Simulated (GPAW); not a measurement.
## A GW chain in GPAW: BeTe (P6_3mc)

Wanted: ground state, empty states, screening and self-energy for BeTe (P6_3mc).

Program: GPAW 26.7.0. Level of theory: LDA and many-body steps on it, plane waves. Results are calculated unless marked as measured.

Report form: the programs' logs are mostly left out.

### 1. The starting structure

The structure is hexagonal, space group P6_3mc (No. 186). Conventional cell: a = 3.997 Å, b = 3.997 Å, c = 6.587 Å, α = 90.00°, β = 90.00°, γ = 120.00°. Be has 4 Te at 2.45 to 2.46 Å nearest. Te has 4 Be at 2.45 to 2.46 Å nearest. Farther neighbours and most contacts between anions are not listed.

The cell and positions are those that the Materials Project relaxed with its own functionals (PBE, PBE+U or r2SCAN), kept fixed. This is not the form that BeTe usually takes at ambient conditions. Spin-orbit coupling is left out unless a step names it.

### 2. Ground state

This step: GPAW 26.7.0; DFT, LDA, plane waves, PAW.

The ground-state density comes first.

Input file run.py:

```python
import json
import numpy as np
from gpaw.mpi import world
from ase import Atoms
from gpaw import GPAW, PW, FermiDirac

atoms = Atoms(['Be', 'Be', 'Te', 'Te'],
    cell=[[3.9966375506, 0.0000000000, 0.0000000000],
      [-1.9983187753, 3.4611896486, 0.0000000000],
      [0.0000000000, 0.0000000000, 6.5867710000]],
    scaled_positions=[[0.6666666667, 0.3333333333, 0.5004330000],
      [0.3333333333, 0.6666666667, 0.0004330000],
      [0.6666666667, 0.3333333333, 0.8745680000],
      [0.3333333333, 0.6666666667, 0.3745680000]],
    pbc=(True, True, True))
calc = GPAW(mode=PW(600),
    xc='LDA',
    kpts={'size': (6, 6, 4), 'gamma': True},
    occupations=FermiDirac(0.001),
    nbands=-8,
    convergence={'density': 1e-6, 'bands': -3},
    maxiter=100,
    txt='gs.txt')
atoms.calc = calc
res = {'energy': atoms.get_potential_energy()}
kpts = calc.get_ibz_k_points()
res['kpts'] = kpts
res['eigenvalues'] = [calc.get_eigenvalues(kpt=k) for k in range(len(kpts))]
res['n_electrons'] = calc.get_number_of_electrons()
calc.write('gs.gpw')

if world.rank == 0:
    with open('result.json', 'w') as f:
        json.dump(res, f, default=lambda x: x.tolist())
```

Started as:

```console
$ mpirun -n 4 gpaw python run.py
```

The job ended after 7 s (4 MPI ranks of Intel Xeon Platinum 8488C (Sapphire Rapids), shared host; peak memory 0.73 GiB).

This step gave:

```yaml
total_energy: -17.53 eV
gap: 2.199 eV
k_of_the_valence_top: 0, 0, 0
k_of_the_conduction_bottom: 0.5, 0.5, 0
least_direct_gap: 2.694 eV
```

The gap is indirect, with the least direct gap 0.49 eV higher.

### 3. Empty states on the mesh, 3×3×2 mesh, 428 bands

The sums over transitions need many empty states on a uniform mesh; this step solves for them.

Input file run.py:

```python
import json
import numpy as np
from gpaw.mpi import world
from gpaw import GPAW

calc = GPAW('gs.gpw').fixed_density(kpts={'size': (3, 3, 2), 'gamma': True},
    parallel={'domain': 1, 'band': 1},
    txt='nscf.txt')
calc.diagonalize_full_hamiltonian(nbands=428)
calc.write('full.gpw', mode='all')
res = {}
kpts = calc.get_ibz_k_points()
res['kpts'] = kpts
res['eigenvalues'] = [calc.get_eigenvalues(kpt=k) for k in range(len(kpts))]
res['n_electrons'] = calc.get_number_of_electrons()

if world.rank == 0:
    with open('result.json', 'w') as f:
        json.dump(res, f, default=lambda x: x.tolist())
```

Started as:

```console
$ mpirun -n 4 gpaw python run.py
```

Elapsed: 35 s, on 4 MPI ranks; peak memory 3.1 GiB; 2.3 min of CPU time.

This step gave:

* gap: 2.310 eV
* k of the valence top: 0, 0, 0
* k of the conduction bottom: 0.3333, 0.3333, 0
* least direct gap: 2.694 eV
* k points computed: 6
* lowest point of the top converged band, above the valence top: 148.4909 eV

On this mesh the gap is 2.310 eV. The earlier step found 2.199 eV, so this mesh misses an edge.

### 4. Screening and self-energy, 3×3×2 mesh, 194 bands, screening to 96 eV

Now the one-shot GW correction: screening in the RPA, then the self-energy of the levels asked for.

This step: G0W0 on LDA, plane waves, PAW.

Input file run.py:

```python
import json
import numpy as np
from gpaw.mpi import world
from gpaw.response.g0w0 import G0W0

gw = G0W0('full.gpw',
    filename='gw',
    kpts=[0, 4],
    bands=(6, 10),
    ecut=96,
    nbands=194,
    integrate_gamma='WS',
    ppa=True)
gw.calculate()
res = {mode: {k: v for k, v in r.items() if k != 'sigma_eskwn'}
       for mode, r in gw.all_results.items()}

if world.rank == 0:
    with open('result.json', 'w') as f:
        json.dump(res, f, default=lambda x: x.tolist())
```

Started as:

```console
$ mpirun -n 4 gpaw python run.py
```

Elapsed: 26 s, on 4 MPI ranks; peak memory 1.5 GiB.

Numbers from this step:

- G0W0 gap on the points computed: 2.915 eV
- least direct G0W0 gap on the computed points: 3.587 eV
- Z at the valence top: 0.7975
- Z at the conduction bottom: 0.8097
- starting gap on the mesh: 2.310 eV
- k of the valence top: 0, 0, 0
- k of the conduction bottom: 0.3333, 0.3333, 0

The gap on the mesh goes from 2.31 eV to 2.92 eV, a correction of +0.61 eV. The start differs from the 2.20 eV found before because the two sample other k points.

Limits: finite bands, cutoff and mesh; no spin-orbit coupling; coarse k mesh. v1 is the top filled band, c1 the lowest empty one. Levels before and after the correction, in eV, zero at the valence-band top of each column:

```tsv
	conduction bottom	valence top
Kohn-Sham	2.31	0.00
G0W0	2.92	0.00
```

```tsv
	level	energy (eV)
Kohn-Sham	Γ v2-v1	0.000
Kohn-Sham	Γ c1	2.694
Kohn-Sham	Γ c2	3.392
Kohn-Sham	(0.333 0.333 0) v2	-2.918
Kohn-Sham	(0.333 0.333 0) v1	-2.838
Kohn-Sham	(0.333 0.333 0) c1	2.310
Kohn-Sham	(0.333 0.333 0) c2	5.921
G0W0	Γ v2-v1	0.000
G0W0	Γ c1	3.587
G0W0	Γ c2	4.408
G0W0	(0.333 0.333 0) v2	-3.151
G0W0	(0.333 0.333 0) v1	-3.077
G0W0	(0.333 0.333 0) c1	2.915
G0W0	(0.333 0.333 0) c2	7.028
```

### 5. Where the time went

Times are wall times on 4 MPI ranks of Intel Xeon Platinum 8488C (Sapphire Rapids), shared host, good to a factor of about two.

```tsv
step	time	share	memory (GiB)
ground state	7 s	10 %	0.73
empty states on the mesh	35 s	52 %	3.1
screening and self-energy	26 s	38 %	1.5
```

### 6. Results

| Item | Value |
| --- | --- |
| LDA gap | 2.20 eV, indirect |
| G0W0 gap on the mesh | 2.92 eV |
| G0W0 gap over the zone (rigid shift) | 2.80 eV |
| GW settings | 3×3×2 mesh, 194 bands, screening to 96 eV, Godby-Needs plasmon pole |
| known limits | not at the basis limit; no spin-orbit coupling; coarse k mesh |

In words: G0W0 moves the gap on the mesh from 2.31 eV to 2.92 eV (+0.61 eV), with Z of 0.80 and 0.81 at the edges. The mesh misses the band edges by 0.11 eV in all; a rigid shift gives 2.80 eV for the zone. Only 2 of the mesh's irreducible points were corrected, so a valley elsewhere could overtake. Bands and cutoff are finite, so the gap is not at the basis limit. The miss can reach some tenths of an eV and take either sign; the mesh is an error of its own. These stock PAW sets were not made for GW; the filled d or f shell of Te lies in the frozen core, which bears on start and correction. In the G0W0 run levels were corrected at 2 k points alone, so a gap called «on the mesh» is the least over those, and an edge elsewhere would be missed. A denser mesh or path gives a starting gap of 2.20 eV: the GW mesh misses a band edge, so its gaps are not the fundamental one. The 3×3×2 mesh is coarse for this cell, which bears on the long-range parts of exchange and screening. The many-body steps are scalar-relativistic: spin-orbit coupling is not in them.

[Paths, hosts, dates, memory and timing lines, banners, echoed tables and standing remarks are left out of the program output.]

[Logs are printed without paths, hosts, clocks, repeated set-up lines and the standing remarks that a program may print on its own settings, such as how far it seeks lower states.]

[Runs of the session that timed out or met a known fault of the program may be left out.]

[Hosts, paths, dates, database ids (printed as entryN), source tags and the programs' standing remarks are cut or masked in the printed files.]
